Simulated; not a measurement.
Computed results, one entry a study.

**A frame of liquid calcium in ammonia from 230 K (111 atoms): geometry optimisation**

The cell holds 111 atoms: 27 N, 81 H and 3 Ca. Its edges and angles: a = 11.343 Å, b = 11.343 Å, c = 11.343 Å, α = 90.0°, β = 90.0°, γ = 90.0°. 27 NH3, 3 Ca placed at random, at 0.66 g/cm^3; overlaps pushed apart, then 10 ps at 330 K with divalent ions of Li, Roberts, Chakravorty and Merz (J. Chem. Theory Comput. 9, 2733 (2013)); MMFF94 bonds, angles, torsions, charges and radii (Halgren, J. Comput. Chem. 17, 490 (1996)) in harmonic and 12-6 forms; charges of ions scaled by 0.5. Snapshot after 20 ps at 230 K and fixed volume.; then relaxed.

- method: Kohn-Sham DFT, LDA, PAW (set soft_2), plane waves
- program: unnamed code
- settings of one run: cutoff 420 eV, 1×1×1 k-mesh, Gaussian occupations, smearing width 0.025 eV, threads 4, repeats 1×1×1
- cost: 4 runs, 3.2 min in all on 4 threads of AMD EPYC 9R45, shared host (the runs of this entry)
- notes: One k-point samples the zone, so gaps and level spacings can miss the band edges. Between filled and empty levels lie 0.172 eV (at Γ alone); a semilocal functional tends to put such gaps too low. In a disordered cell it changes from sample to sample and from frame to frame. The functional has no dispersion term, which matters for the binding between molecules or layers, where LDA binds through overlap of densities alone. Only the Γ point is sampled, in a cell whose shortest periodic width is 11 Å.
- energy change in the relaxation: -94.31 meV/atom
- r.m.s. displacement: 1.713 Å
- largest displacement: 3.641 Å
- free energy per atom: -150.5714 eV/atom
- pressure: -0.324 GPa
- r.m.s. force component: 0.00443 eV/Å
- spacing of highest filled and lowest empty level: 0.1721 eV
- wall time of the 3 DFT runs: 3.2 min

Relaxation lowers the energy by 94.3 meV/atom and moves atoms by 1.7 Å r.m.s.; the r.m.s. force component goes from 0.83 to 0.0044 eV/Å, the pressure goes from 1.4 to -0.32 GPa. By the final cutoffs 0 of 97 bonded pairs parted and 1 joined. First to last step the energy falls by 10.468 eV; the largest move, 3.64 Å, is that of H40.

[Hosts, paths, dates, database ids (printed as entryN), source tags and the programs' standing remarks are cut or masked in the printed files.]

[The MMFF94 radii named for the starting cell were scaled by 0.96; in molecules described by MMFF94, hydrogen bound to N, O or S took a small fixed 12-6 site in their place.]
